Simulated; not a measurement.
# Charge state −1 of V_K (site 1) in K2MoO4 (C2/m), part 2 of 2

Aim: the structure, spin and electronic states of V_K (site 1) in K2MoO4 (C2/m) with charge −1. The model is a cell of 56 host atoms with 1 K taken out.

Plane-wave PAW DFT, PBEsol; relaxation and single points of a defect supercell at fixed charge in a uniform background.

So far: Set-up; Geometry, PBEsol.

## Step 3: Single point on the relaxed structure

Level of this step: plane-wave PAW DFT, PBEsol; single point of a charged defect supercell on the structure relaxed with PBEsol.

Defect states can disperse in a cell of this size, so the energy is taken again at a 2×2×2 shifted mesh, on the relaxed structure. This run also reports how far each state near the gap is spread.

The sampling is now a 2×2×2 shifted mesh.

qm1.point/input.yaml reads:

```yaml
crystal:
  checkpoint: "../qm1.relax.run"
  host: checkpoint
total_charge: -1
basis:
  ecutwfc: 420
  xc_grid: 2
hamiltonian:
  xc: pbesol
kpoints:
  mp_grid: { grid: [2, 2, 2], shift: [0.5, 0.5, 0.5] }
scf:
  occupations: { method: fermi_dirac, width: 0.01 }
  max_iter: 60
output:
  forces: true
  eigenvalues: true
  charged_corrections:
    epsilon: [2.71, 2.75, 2.72]
    static_epsilon: [[6.43, 0.0, -0.24], [0.0, 13.84, 0.0], [-0.24, 0.0, 5.46]]
    defect_position: [0.296278, 0.452684, 0.703722]
  eigenstates: { localisation: true }
  populations: true
  band_densities: [{ bands: [v1, v1] }, { bands: [c1, c1] }]
  write_density: true
  write_potential: true
  volumetric_format: npy
  elf: true
checkpoint:
  read: "../qm1.relax.run"
  write: "../qm1.point.run"
  compress: false
  write_wavefunctions: false
  write_every: 100000
```

The run is started by

```console
> dft run input.yaml --threads 4 --pin off --max-ram 7536MiB --backend cpu --events-out ev --progress --plain --runs-dir out
```

Numbers of over 12 decimals in the logs are rounded to 6 here.

What it wrote:

```text
[...]
crystal.checkpoint: the structure is that of <dir>, a `relax` run, at its step 5: its result, under pbesol at a charge of -1 e; 55 atoms read, 0 with a starting moment; crystal.structure_sha256 for this input is
[...]
Crystal: 55 atoms, lattice volume = 1005.578 Å³
Basis set: ecut = 420 eV, 19613 PW (Γ), exchange–correlation on 144×160×192 points (8 copies of the dense FFT grid, shifted against one another)
Bands: 275, of which v1, the nominal top of the filled ones, is band 220 counted from 1 (219 counted from 0)
Symmetry: 1 space group operations
[...]
k-points: 4 of 8 (time reversal used)
[...]
Stability of the state it starts from, as read at its close in the unpolarized treatment: not read negative (Ritz values of 1 − χ₀K, real part plus size of imaginary part, from 0.99 to 1.1, by its mixing steps under no symmetry)
[...]
iter 1 solved again at ethr=2.14e-7 eV; its pass at ethr=3.10e-3 eV (dr2=9.40e-4 eV) is discarded
[...]
SCF iter   6: F=-79896.842414 eV  HF=-79896.842414 eV  |F-HF|=2.62e-10  |Δ(HF+E_count)|=   1.87e-8  Δρ=1.25e-6  dr2=1.78e-8  ethr=2.27e-11  ⟨swp⟩=5.5  Hψ=6144  notcnv=0
SCF 1 converged in 6 iterations: F = -79896.842414 eV  dr2 = 1.78e-8
[...]
SCF converged after 6 iterations
Free energy (F): -79896.842414 eV
[...]
Internal energy: -79896.842414 eV  (E = F + TS)
E sigma→0 (E₀):  -79896.842414 eV
Fermi energy:    5.451560 eV
[...]
--- Forces (eV/Å), atoms counted from 1 ---
  atom   1  K     -0.00761387     0.00182181    -0.00088553
  atom   2  K     -0.00052599    -0.00043551    -0.00060873
  [... 1 atom left out ...]
  atom   4  K     -0.00463463    -0.00536586    -0.00327545
  [... 20 atoms left out ...]
  atom  25  O      0.00351197    -0.00026148     0.00191397
  [... 2 atoms left out ...]
  atom  28  O     -0.00179636     0.00270661    -0.00115493
  [... 6 atoms left out ...]
  atom  35  O     -0.00563521    -0.00128012     0.00079747
  [... 1 atom left out ...]
  atom  37  O      0.00082629    -0.00076658    -0.00102007
  [... 3 atoms left out ...]
  atom  41  O      0.00272585     0.00250572    -0.00063300
  [... 3 atoms left out ...]
  atom  45  O      0.00172553    -0.00478835    -0.00101451
  [... 2 atoms left out ...]
  atom  48  O     -0.00416011    -0.00148725     0.00139812
  [... 2 atoms left out ...]
  atom  51  O     -0.00436055    -0.00054812     0.00174980
  [... 4 atoms left out ...]
  max |Σ_I F_I| component: 2.39e-5 eV/Å
--- Charged-cell corrections in eV (Makov–Payne, q = -1.000 e, ε = [2.710, 2.750, 2.720] of the electrons, [[6.430, 0.000, -0.240], [0.000, 13.840, 0.000], [-0.240, 0.000, 5.460]] with the ions) ---
[...]
F Makov-Payne    = n/a  (the rows are of the electrons' constant alone; dft place-levels tells what screens the charge)
[...]
--- Band table (eV) ---
[...]
[... further k-points left out ...]
--- Löwdin populations: 55 sites ---
  site symbol       q [e]
     0      K      8.1847
     1      K      8.1912
  [... 1 atom left out ...]
     3      K      8.1853
  [... 20 atoms left out ...]
    24      O      6.6788
  [... 2 atoms left out ...]
    27      O      6.7066
  [... 6 atoms left out ...]
    34      O      6.7030
  [... 1 atom left out ...]
    36      O      6.6801
  [... 3 atoms left out ...]
    40      O      6.6687
  [... 3 atoms left out ...]
    44      O      6.6823
  [... 2 atoms left out ...]
    47      O      6.7139
  [... 2 atoms left out ...]
    50      O      6.7133
  [... 4 atoms left out ...]
  spilling = 0.006044 (of n_electrons = 440.000000)
--- Band densities, each state counted as filled ---
  window                                       electrons  max residual (eV)  cut levels
  bands: [v1, v1]                               2.000000             3.2e-9           0
  bands: [c1, c1]                               2.000000             2.9e-5           0
```

Run time: 73 s. Hardware: 4 threads of Arm Neoverse V2, shared host; peak memory 4.9 GiB.

Under PBEsol at a 2×2×2 shifted mesh the largest force component on this structure is 0.01 eV/Å.

States next to the filling edge at the first k-point, on the run's own zero (eigenstates.tsv). The participation number counts the atoms that a state is spread over, of 55; bands count from 0.

```
spin  band  energy (eV)  occupation  participation  largest share on  share
both   214        3.051        2.00           11.1               O41   0.19
both   215        3.080        2.00           17.5               O35   0.15
both   216        3.088        2.00           19.3               O25   0.12
both   217        3.125        2.00           23.6               O54   0.08
both   218        3.181        2.00           12.6               O48   0.18
both   219        3.217        2.00            8.9               O51   0.21
both   220        7.628        0.00           10.5              Mo23   0.20
both   221        7.764        0.00            9.8              Mo20   0.22
both   222        7.787        0.00            8.1              Mo20   0.23
both   223        7.793        0.00           13.1              Mo18   0.16
both   224        7.824        0.00           10.9              Mo23   0.21
```

Under PBEsol at the first k-point of a 2×2×2 shifted mesh, the highest filled state is spread over 9 of 55 atoms, and the lowest empty one, 4.41 eV above it, is spread over 10 of 55 atoms.

Valence electrons by atom (Löwdin), nearest atoms first, with the excess over far atoms of the same element, which can also hold differences between inequivalent host sites (the log counts sites from 0):

```csv
atom,distance from the centre (Å),electrons,excess
O41,2.79,6.669,-0.044
O25,2.79,6.679,-0.034
O37,2.80,6.680,-0.032
O45,2.96,6.682,-0.030
O35,3.02,6.703,-0.009
O28,3.05,6.707,-0.006
K1,3.29,8.185,-0.009
O51,3.32,6.713,0.001
```

Smooth density of the highest filled band in the ac plane at fractional y = 0.453, through the centre, with atoms of K and O within 0.45 Å of it.

Ten steps, logarithmic in the rise over the least value, from '_' (0.00 × 1e-2 Å⁻³) to '@' (6.23 × 1e-2 Å⁻³), each cell a mean:
```
____________________::====--..__......________________
::..______________..==####**--..__________________..::
::..____________..::++####++::____________________..::
________________..==##@@@@##--..____________________..
________________..::==****==::________________________
____________________..........::--::__________________
________________________..::++****--..________________
::::....________________..--++%%%%%%**--..__________..
::::::..____________________..++@@@@##==::__________..
..::....____________________..--++++==::____________..
________________________________....__________________
______________________________________________________
__________________________________________________....
--..________________::::..______________________..--==
==::________________..----::____________________..--==
..__________________::++++--..____________________..::
____________________..::::..__________________________
______________________________________________________
______________________________::--..__________________
____________________________..--==::__________________
____________________________::==**==..________________
______________________________......__________________
______________....____________________________________
______________....____________........________________
```
Columns run along a (9.6 Å), rows up along c (13.7 Å). Atoms in or near the plane, at fractional coordinates: K at (0.29, 0.20), O at (0.42, 0.34), O at (0.43, 0.85), O at (0.59, 0.15), O at (0.60, 0.65).

Smooth density of the lowest empty band in the ac plane at fractional y = 0.453, through the centre, with atoms of K and O within 0.45 Å of it.

Values in units of 1e-2 Å⁻³, 13 rows by 16 columns, each cell a mean:
```
0.0 0.0 0.0 0.0 0.0 0.0 0.0 0.0 0.0 0.0 0.0 0.1 0.1 0.0 0.0 0.0
0.0 0.0 0.0 0.0 0.0 0.0 0.0 0.0 0.0 0.0 0.0 0.0 0.0 0.0 0.0 0.0
0.0 0.0 0.0 0.0 0.0 0.0 0.0 0.0 0.0 0.0 0.0 0.0 0.1 0.0 0.0 0.0
0.0 0.0 0.0 0.0 0.0 0.0 0.0 0.0 0.0 0.1 0.1 0.1 0.1 0.0 0.0 0.0
0.0 0.0 0.0 0.0 0.0 0.0 0.0 0.0 0.1 0.3 0.1 0.1 0.1 0.0 0.0 0.0
0.0 0.0 0.0 0.0 0.0 0.0 0.0 0.0 0.0 0.0 0.0 0.0 0.0 0.0 0.0 0.0
0.0 0.1 0.0 0.0 0.0 0.0 0.0 0.0 0.0 0.0 0.0 0.1 0.1 0.1 0.1 0.1
0.7 0.6 0.1 0.0 0.0 0.0 0.0 0.0 0.1 0.0 0.0 0.0 0.0 0.1 0.1 0.1
0.1 0.0 0.0 0.0 0.0 0.1 0.1 0.0 0.0 0.0 0.0 0.0 0.0 0.0 0.0 0.0
0.0 0.0 0.0 0.0 0.0 0.0 0.0 0.0 0.1 0.0 0.3 0.4 0.3 0.2 0.1 0.0
0.0 0.0 0.0 0.0 0.1 0.1 0.0 0.2 2.0 3.3 1.7 0.8 0.3 0.1 0.0 0.0
0.0 0.0 0.0 0.0 0.0 0.0 0.0 0.0 0.3 0.5 0.1 0.1 0.0 0.0 0.0 0.0
0.0 0.0 0.0 0.0 0.0 0.0 0.0 0.0 0.0 0.0 0.0 0.0 0.0 0.0 0.0 0.0
```
Columns run along a (9.6 Å), rows up along c (13.7 Å). Atoms in or near the plane, at fractional coordinates: K at (0.29, 0.20), O at (0.42, 0.34), O at (0.43, 0.85), O at (0.59, 0.15), O at (0.60, 0.65).

Valence density in the ac plane at fractional y = 0.453, through the centre, with atoms of K and O within 0.45 Å of it. It is the smooth field of the valence electrons, not physical close to the nuclei.

Values in e/Å³, 13 rows by 16 columns, each cell a mean:
```
0.4 0.2 0.1 0.1 0.1 0.1 0.4 0.5 0.2 0.1 0.1 0.1 0.0 0.0 0.1 0.3
0.3 0.1 0.0 0.0 0.0 0.2 1.7 2.3 0.5 0.1 0.3 0.9 0.6 0.1 0.1 0.3
0.0 0.0 0.0 0.0 0.0 0.0 0.2 0.2 0.1 0.0 0.2 0.5 0.3 0.1 0.0 0.0
0.0 0.0 0.0 0.0 0.0 0.0 0.0 0.0 0.2 1.2 0.8 0.1 0.0 0.0 0.0 0.0
0.0 0.0 0.0 0.0 0.0 0.0 0.0 0.0 0.5 2.6 1.7 0.2 0.2 0.7 0.4 0.1
0.0 0.0 0.0 0.0 0.0 0.0 0.0 0.0 0.1 0.1 0.1 0.1 0.4 1.3 0.8 0.1
0.2 0.1 0.1 0.1 0.1 0.1 0.1 0.1 0.1 0.1 0.0 0.0 0.0 0.1 0.1 0.1
0.6 0.2 0.1 0.0 0.0 0.3 1.3 1.4 0.3 0.1 0.1 0.3 0.2 0.0 0.1 0.4
0.1 0.0 0.0 0.0 0.0 0.2 1.2 1.2 0.2 0.1 0.3 1.0 0.6 0.1 0.0 0.1
0.0 0.0 0.0 0.3 1.2 1.0 0.2 0.1 0.1 0.2 0.2 0.1 0.1 0.0 0.0 0.0
0.0 0.0 0.1 0.9 3.3 2.7 0.5 0.1 0.7 3.2 1.6 0.2 0.1 0.1 0.1 0.0
0.0 0.0 0.0 0.1 0.3 0.2 0.1 0.0 0.2 0.6 0.3 0.1 0.5 1.6 1.0 0.2
0.0 0.0 0.0 0.0 0.1 0.1 0.1 0.0 0.0 0.0 0.0 0.0 0.2 0.6 0.4 0.1
```
Columns run along a (9.6 Å), rows up along c (13.7 Å). Atoms in or near the plane, at fractional coordinates: K at (0.29, 0.20), O at (0.42, 0.34), O at (0.43, 0.85), O at (0.59, 0.15), O at (0.60, 0.65).

From the caveats of place-levels on the PBEsol run of this state at a 2×2×2 shifted mesh, each cut to its opening words:

- charge −1: it parts from the run at its places by a charge that spreads by about 4.2 Å along one vector (1.6 Å or more is wide), by its potential at epsilon [2.71, 2.75, [...]
- charge −1: its displacements don't fall off away from the defect: farther atoms stand 0.045 Å off the host's places

## Step 4: Results

```json
{
 "charge": "−1",
 "total moment": "none, the run has no spin polarisation",
 "energy gained in the first finished relaxation of this state as set up": "1.59 eV, from the randomly displaced start",
 "largest displacement from the ideal sites": "0.40 Å",
 "atoms nearest to the centre": "O 2.79, O 2.79, O 2.80, O 2.96, O 3.02, O 3.05 Å",
 "highest filled state at the first k-point": "spread over 9 of 55 atoms",
 "lowest empty state at the first k-point": "4.41 eV above it, spread over 10 of 55 atoms"
}
```

At charge −1 the cell relaxes by 1.59 eV from its start (a figure that depends in part on that start) in its first finished relaxation; after the last one (PBEsol) atoms stand up to 0.40 Å from the ideal sites; at the first k-point the highest filled state is spread over 9 of 55 atoms and the lowest empty one lies 4.41 eV above it. place-levels (PBEsol) holds charge −1 at 0 μB, and puts (0/−1) at 0.12 eV above the valence top, with a gap of 4.33 eV. The energy fell by 1.592 eV from the randomly displaced start; against the sites as typed, K1 ends farthest off, by 0.40 Å, once the mean shift is taken out. Against a neutral run at the same places, place-levels reads the difference in charge as wide (4.22 Å where it is widest against the cell, wide from 1.62 Å); the carrier so read can be that of either run. Keep in mind: PBEsol makes the gap too small and tends to spread out bound carriers.

[Logs are printed without paths, hosts, clocks, repeated set-up lines and the standing remarks that a program may print on its own settings, such as how far it seeks lower states.]

[Hosts, paths, dates, database ids (printed as entryN), source tags and the programs' standing remarks are cut or masked in the printed files.]

[A defect's name tells the site on which it was built; relaxed atoms can leave that site.]

[For some hosts the program warned that the k-mesh of the response run may be too coarse for force constants and the static dielectric constant; such warnings are not shown here.]
